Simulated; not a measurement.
# Formation energy and levels of the vacancy V_Li in LiF (Fm-3m)

Aim: at which Fermi levels does V_Li in LiF (Fm-3m) change its charge? The model is a cell of 54 host atoms with 1 Li taken out.

Calculated with an electronic-structure code; place-levels on HSE06 runs: charge-transition levels and formation energies with image-charge correction and potential alignment at the atomic sites; PAW set soft_1.

Most raw output is cut from this account.

In doubt: the hybrid run may have settled on a false gap or state (in some of the runs), so the values of those runs are not to be relied on.

## Step 1: The starting structure

The cell holds 53 atoms: 26 Li and 27 F. Its edges and angles: a = 8.499 Å, b = 8.499 Å, c = 8.499 Å, α = 60.0°, β = 60.0°, γ = 60.0°. It derives from LiF (space group Fm-3m). Nearest the centre at fractional (0.667, 0.667, 0.333): F28 at 2.00 Å, F32 at 2.00 Å, F44 at 2.00 Å, F34 at 2.00 Å, F46 at 2.00 Å, F50 at 2.00 Å, Li13 at 2.83 Å, Li9 at 2.83 Å.

As a file:

```xyz
53
Lattice="0.0000 6.0099 6.0099 6.0099 0.0000 6.0099 6.0099 6.0099 0.0000" Properties=species:S:1:pos:R:3 pbc="T T T"
Li    0.0000    0.0000    0.0000
F     2.0033    2.0033    2.0033
Li    2.0033    2.0033    0.0000
F     4.0066    4.0066    2.0033
Li    4.0066    4.0066    0.0000
F     6.0099    6.0099    2.0033
Li    2.0033    0.0000    2.0033
F     4.0066    2.0033    4.0066
Li    4.0066    2.0033    2.0033
F     6.0099    4.0066    4.0066
Li    6.0099    4.0066    2.0033
F     8.0132    6.0099    4.0066
Li    4.0066    0.0000    4.0066
F     6.0099    2.0033    6.0099
Li    6.0099    2.0033    4.0066
F     8.0132    4.0066    6.0099
Li    8.0132    4.0066    4.0066
F    10.0165    6.0099    6.0099
Li    0.0000    2.0033    2.0033
F     2.0033    4.0066    4.0066
Li    2.0033    4.0066    2.0033
F     4.0066    6.0099    4.0066
Li    4.0066    6.0099    2.0033
F     6.0099    8.0132    4.0066
Li    2.0033    2.0033    4.0066
F     4.0066    4.0066    6.0099
Li    4.0066    4.0066    4.0066
F     6.0099    6.0099    6.0099
Li    6.0099    6.0099    4.0066
F     8.0132    8.0132    6.0099
Li    4.0066    2.0033    6.0099
F     6.0099    4.0066    8.0132
Li    6.0099    4.0066    6.0099
F     8.0132    6.0099    8.0132
Li    8.0132    6.0099    6.0099
F    10.0165    8.0132    8.0132
Li    0.0000    4.0066    4.0066
F     2.0033    6.0099    6.0099
Li    2.0033    6.0099    4.0066
F     4.0066    8.0132    6.0099
Li    4.0066    8.0132    4.0066
F     6.0099   10.0165    6.0099
Li    2.0033    4.0066    6.0099
F     4.0066    6.0099    8.0132
Li    4.0066    6.0099    6.0099
F     6.0099    8.0132    8.0132
Li    6.0099    8.0132    6.0099
F     8.0132   10.0165    8.0132
Li    4.0066    4.0066    8.0132
F     6.0099    6.0099   10.0165
F     8.0132    8.0132   10.0165
Li    8.0132    8.0132    8.0132
F    10.0165   10.0165   10.0165
```

The host's dielectric constants go in as inputs: 2.09 for the electrons alone, 9.46 with the ions, from a response run on this crystal (DFPT, PBEsol) at that run's own cell.

The cell's shortest repeat is 8.5 Å.

## Step 2: Charge states

Levels follow from differences of total energies between charge states, each relaxed by itself.

Random displacements of about 0.05 Å break the site symmetry at the start, so that the relaxation can reach a distorted minimum if there is one. Forces are taken at one point at (¼, ¼, ¼). The cell holds 1 electron more than the neutral one, with a uniform background that keeps it neutral on the whole.

One state's input; the others differ in charge, spin, start and seed, and in occupations where the table says so.

The input, qm1.relax/input.yaml:

```yaml
crystal:
  lattice:
    - [0.0, 2.00329385, 2.00329385]
    - [2.00329385, 0.0, 2.00329385]
    - [2.00329385, 2.00329385, 0.0]
  atoms:
    - { symbol: Li, position: [0.0, 0.0, 0.0] }
    - { symbol: F, position: [0.5, 0.5, 0.5] }
  supercell: [3, 3, 3]
  defects: [{ vacancy: 50 }]
total_charge: -1
basis:
  ecutwfc: 420
  xc_grid: 2
hamiltonian:
  xc: pbesol
  pseudopotentials: { kind: paw, paw: { folder: soft_1 }, xc_functional: pbe }
kpoints:
  mp_grid: { grid: [1, 1, 1], shift: [0.25, 0.25, 0.25] }
scf:
  occupations: { method: fixed }
  max_iter: 60
output:
  forces: true
  charged_corrections:
    epsilon: 2.09
    static_epsilon: 9.46
    defect_position: [0.666667, 0.666667, 0.333333]
relax:
  f_tol: 0.02
  max_steps: 60
  random_displacement: { amplitude: 0.05, seed: 2249 }
checkpoint:
  write: "../qm1.relax.run"
  compress: false
  write_wavefunctions: true
  write_every: 100000
```

The run is started by

```console
$ dft run input.yaml --threads 8 --pin off --max-ram 18841MiB --backend cpu --events-out ev --progress --plain --runs-dir out
```

Exact exchange opens the gap and lessens the self-interaction that spreads bound carriers; this run is a single point that starts from the saved hybrid relaxation.

The run of this state that the levels use, under HSE06:

The input, qm1.hybq/input.yaml:

```yaml
crystal:
  checkpoint: "../qm1.hrelax.run"
  host: checkpoint
total_charge: -1
basis:
  ecutwfc: 420
  xc_grid: 2
hamiltonian:
  xc: hse06
  pseudopotentials: { kind: paw, paw: { folder: soft_1 } }
kpoints:
  mp_grid: { grid: [1, 1, 1], shift: [0.25, 0.25, 0.25] }
scf:
  occupations: { method: fermi_dirac, width: 0.01 }
  max_iter: 60
output:
  forces: true
  charged_corrections:
    epsilon: 2.09
    static_epsilon: 9.46
    defect_position: [0.666667, 0.666667, 0.333333]
  eigenvalues: true
checkpoint:
  read: "../qm1.hrelax.run"
  write: "../qm1.hybq.run"
  compress: false
  write_wavefunctions: false
  write_every: 100000
```

Relaxations under PBEsol at one point at (¼, ¼, ¼); times on 8 threads of Arm Neoverse V1, shared host:

```
charge  moment (μB)  occupations        outcome  steps  largest displacement against the far atoms (Å)   time
    −1            0        fixed      converged      4                                            0.11  8.3 s
     0            1        fixed  not converged      -                                               -   16 s
     0            1  fermi-dirac      converged      6                                            0.10   44 s
    +1            0        fixed  not converged      -                                               -  7.5 s
    +1            0  fermi-dirac      converged      5                                            0.11   15 s
    +1            2        fixed      converged      5                                            0.11   39 s
```

Relaxations under HSE06 at the zone centre alone; times on 8 threads of Arm Neoverse V1, shared host:

```
charge  moment (μB)  occupations    outcome  steps  largest displacement against the far atoms (Å)     time
    −1            0        fixed  converged      2                                            0.11     23 s
     0            1  fermi-dirac  converged      4                                            0.10  6.8 min
    +1            0  fermi-dirac  converged      3                                            0.13  1.9 min
    +1            2        fixed  converged     15                                            0.51   18 min
```

Single points under HSE06 at one point at (¼, ¼, ¼); times on 8 threads of Arm Neoverse V1, shared host:

```
charge  moment (μB)  occupations    outcome     time
    −1            0  fermi-dirac  converged     32 s
     0            1  fermi-dirac  converged   14 min
    +1            0  fermi-dirac  converged  5.9 min
    +1            2  fermi-dirac  converged     95 s
```

Distances (Å) from the ideal centre to the nearest atoms after relaxation with HSE06:

```
charge  moment (μB)      1.      2.      3.      4.      5.      6.
    −1            0  F 2.11  F 2.11  F 2.11  F 2.12  F 2.12  F 2.12
     0            1  F 2.09  F 2.10  F 2.10  F 2.10  F 2.11  F 2.11
    +1            0  F 2.09  F 2.10  F 2.10  F 2.11  F 2.12  F 2.14
    +1            2  F 1.67  F 1.67  F 1.85  F 1.85  F 2.19  F 2.19
```

## Step 3: place-levels, HSE06, the zone centre alone

qm1.hyb/input.yaml, as its differences from qm1.hybq/input.yaml of step 2:

```diff
@@ -11,3 +11,3 @@
 kpoints:
-  mp_grid: { grid: [1, 1, 1], shift: [0.25, 0.25, 0.25] }
+  mp_grid: { grid: [1, 1, 1] }
 scf:
@@ -22,5 +22,7 @@
   eigenvalues: true
+  eigenstates: { localisation: true }
+  populations: true
 checkpoint:
   read: "../qm1.hrelax.run"
-  write: "../qm1.hybq.run"
+  write: "../qm1.hyb.run"
   compress: false
```

It took 13 s on 8 threads of Arm Neoverse V1, shared host; peak memory 0.98 GiB.

The input, levels.hyb.yaml:

```yaml
host:
  run: host.hyb.run
states: [qm1.hyb.run, q0_M1.hyb.run, qp1.hyb.run, qp1_M2.hyb.run]
geometry_from:
  qm1.hyb.run: qm1.hrelax.run
  q0_M1.hyb.run: q0_M1.hrelax.run
  qp1.hyb.run: qp1.hrelax.run
  qp1_M2.hyb.run: qp1_M2.hrelax.run
chemical_potentials:
  Li:
    energy: -204.741203
    dataset: <sha256 of the dataset>
```

The run is started by

```console
$ dft place-levels levels.hyb.yaml -- --threads 8 --pin off --max-ram 18841MiB
```

Run time: 0.24 s. Hardware: 8 threads.

Under HSE06 the gap is 11.56 eV, (+1/0) 0.93, (0/−1) 0.65 eV; the steps are inverted, so the lowest state changes at (+1/−1) 0.79 eV.

## Step 4: What a wrong or other choice does

In this try the input is made faulty on purpose, to show what that does.

A choice is tested by changing it alone.

levels.hyb.try.yaml is levels.hyb.yaml with these lines changed:

```diff
+epsilon: 2.09
+static_epsilon: 2.09
```

The run is started by

```console
$ dft place-levels levels.hyb.try.yaml -- --threads 8 --pin off --max-ram 18841MiB
```

Run time: 0.23 s. Hardware: 8 threads of Arm Neoverse V1, shared host.

The change: the electronic dielectric constant for relaxed ions.

Levels in eV above the valence top; the changed ones are not the defect's:

```
           gap (eV)  (+1/0)  (0/−1)
  changed     11.56    0.25    1.34
as set up     11.56    0.93    0.65
```

The largest shift is 0.69 eV.

## Step 5: place-levels, HSE06, one point at (¼, ¼, ¼)

A charged cell interacts with its images and the background, and its potential has another zero than the host's. place-levels removes the first by a point-charge model, screened by the static dielectric constant since the ions have relaxed around the charge, and the second by comparing potentials at atoms far from the defect.

The host is a run of the defect-free crystal in the same cutoffs, grids and k-points, so that basis and sampling errors cancel in part in the differences. The host is run in a cell of 2 atoms on a matching mesh. Its band edges are searched through the zone by a band path, so the gap is smaller than, or equal to, that on the mesh. Chemical potentials are energies per atom of Li (bcc), run with the same functional and cutoff.

The input, levels.hybq.yaml:

```yaml
host:
  run: host.hybq.run
states: [qm1.hybq.run, q0_M1.hybq.run, qp1.hybq.run, qp1_M2.hybq.run]
geometry_from:
  qm1.hybq.run: qm1.hrelax.run
  q0_M1.hybq.run: q0_M1.hrelax.run
  qp1.hybq.run: qp1.hrelax.run
  qp1_M2.hybq.run: qp1_M2.hrelax.run
chemical_potentials:
  Li:
    energy: -204.741203
    dataset: <sha256 of the dataset>
```

The run is started by

```console
$ dft place-levels levels.hybq.yaml -- --threads 8 --pin off --max-ram 18841MiB
```

The job ended after 0.22 s (8 threads).

Under HSE06 the gap is 11.55 eV, (+1/0) 0.92, (0/−1) 0.63 eV; the steps are inverted, so the lowest state changes at (+1/−1) 0.78 eV.

Levels between the charges placed, in eV above the valence top:

```
       gap (eV)  (+1/0)  (0/−1)
HSE06     11.55    0.92    0.63
```

Corrections by state:

```
charge  moment (μB)  image terms and alignment (eV)  band filling (eV)  ε used  over the lowest of its charge, as the program ranks them, band filling apart (eV)
    +1          2.0                           0.077                  -    9.46                                                                              0.000
     0          1.0                           0.000                  -       -                                                                              0.000
    −1          0.0                           0.438                  -    9.46                                                                              0.000
    +1          0.0                          -0.134                  -    9.46                                                                              0.941
```

From the program's caveats on the states, each cut to its opening words:

- charge +1 (2 μB), −1, +1: how wide its charge is, is not read beside other atoms or cores, and a band state would take no correction
- charge +1 (2 μB), 0 (1 μB), −1, +1: its alignment with the host at atomic sites is doubtful: the cell is too small to show whether the defect's potential has decayed: take a larger one
- charge +1 (2 μB), 0 (1 μB), +1: flagged: stability check not made
- charge 0 (1 μB), +1: flagged: frontier gap under zero transfer term shift
- charge 0 (1 μB), +1: flagged: gap may close across zone

Chemical potentials of the elements' reference phases, run alike. Formation energy by charge state (elemental references; gap 11.55 eV):

```
charge  at valence top (eV)  at conduction bottom (eV)  correction included (eV)
    +1                 7.13                      18.68                      0.08
     0                 8.05                       8.05                      0.00
    −1                 8.68                      -2.87                      0.44
```

| Fermi level (eV) | lowest formation energy (eV) |
| --- | --- |
| 0.00 | 7.13 |
| 1.05 | 7.63 |
| 2.10 | 6.58 |
| 3.15 | 5.53 |
| 4.20 | 4.48 |
| 5.25 | 3.43 |
| 6.30 | 2.37 |
| 7.35 | 1.32 |
| 8.40 | 0.28 |
| 9.45 | -0.77 |
| 10.50 | -1.82 |
| 11.55 | -2.87 |

## Step 6: A changed set-up

Another version of the file is tried.

levels.hybq.try.yaml is levels.hybq.yaml with these lines changed:

```diff
+defect_position:
+  qm1.hybq.run: [0.9667, 0.9667, 0.6333]
+  qp1.hybq.run: [0.9667, 0.9667, 0.6333]
+  qp1_M2.hybq.run: [0.9667, 0.9667, 0.6333]
```

The run is started by

```console
$ dft place-levels levels.hybq.try.yaml -- --threads 8 --pin off --max-ram 18841MiB
```

The job ended after 0.2 s (8 threads of Arm Neoverse V1, shared host).

The change: the charge placed away from the defect.

No levels were formed: the file was rejected.

## Step 7: Cost and result

Levels between neighbouring charges, in eV above each run's own valence top:

```
                          gap (eV)  (+1/0)  (0/−1)  CPU time a state at this stage (restarts are quicker than cold starts)
HSE06, zone centre alone     11.56    0.93    0.65                                                                  13 min
        HSE06, (¼, ¼, ¼)     11.55    0.92    0.63                                                                  41 min
```

## Step 8: Summary of results

- gap of the host: 11.55 eV (HSE06)
- level (plus 1/0): 0.92 eV above the valence top, not a change between lowest states
- level (0/minus 1): 0.63 eV above the valence top, not a change between lowest states
- level (plus 1/minus 1): 0.78 eV above the valence top
- lowest of the charges placed, just above the valence top (0.02 eV): +1
- lowest of the charges placed, just below the conduction bottom (0.02 eV): −1
- lowest formation energy at mid-gap of the charges run, elemental references: 2.90 eV

In words: Of the charges placed (−1, 0 and +1), the lowest changes at 0.78 eV (+1/−1) above the valence top, in a gap of 11.55 eV. (+1/−1) passes over charge 0, which lies 0.15 eV above the two there; a lower structure or spin state of it, if missed, would change that. Charges above +1 and below −1 were not placed, so these runs say nothing of levels that involve them. States placed: +1 at 2 μB and 0 μB; 0 at 1 μB; −1 at 0 μB. Other spin states or structures, where not listed, weren't placed. The program doubts the alignment of potentials for at least one state, a sign that the cell is small. Limits: one k-point off the zone centre stands for the whole zone; the images are only 8.5 Å apart; where a gas molecule sets a chemical potential or the host's formation energy, its binding is uncorrected.

[Logs are printed without paths, hosts, clocks, repeated set-up lines and the standing remarks that a program may print on its own settings, such as how far it seeks lower states.]

[Hosts, paths, dates, database ids (printed as entryN), source tags and the programs' standing remarks are cut or masked in the printed files.]

[Where a table of states has a column of steps, it counts the stored structures, which are thinned; the runs took as many ionic steps or more.]

[A defect's name tells the site on which it was built; relaxed atoms can leave that site.]

[For some hosts the program warned that the k-mesh of the response run may be too coarse for force constants and the static dielectric constant; such warnings are not shown here.]
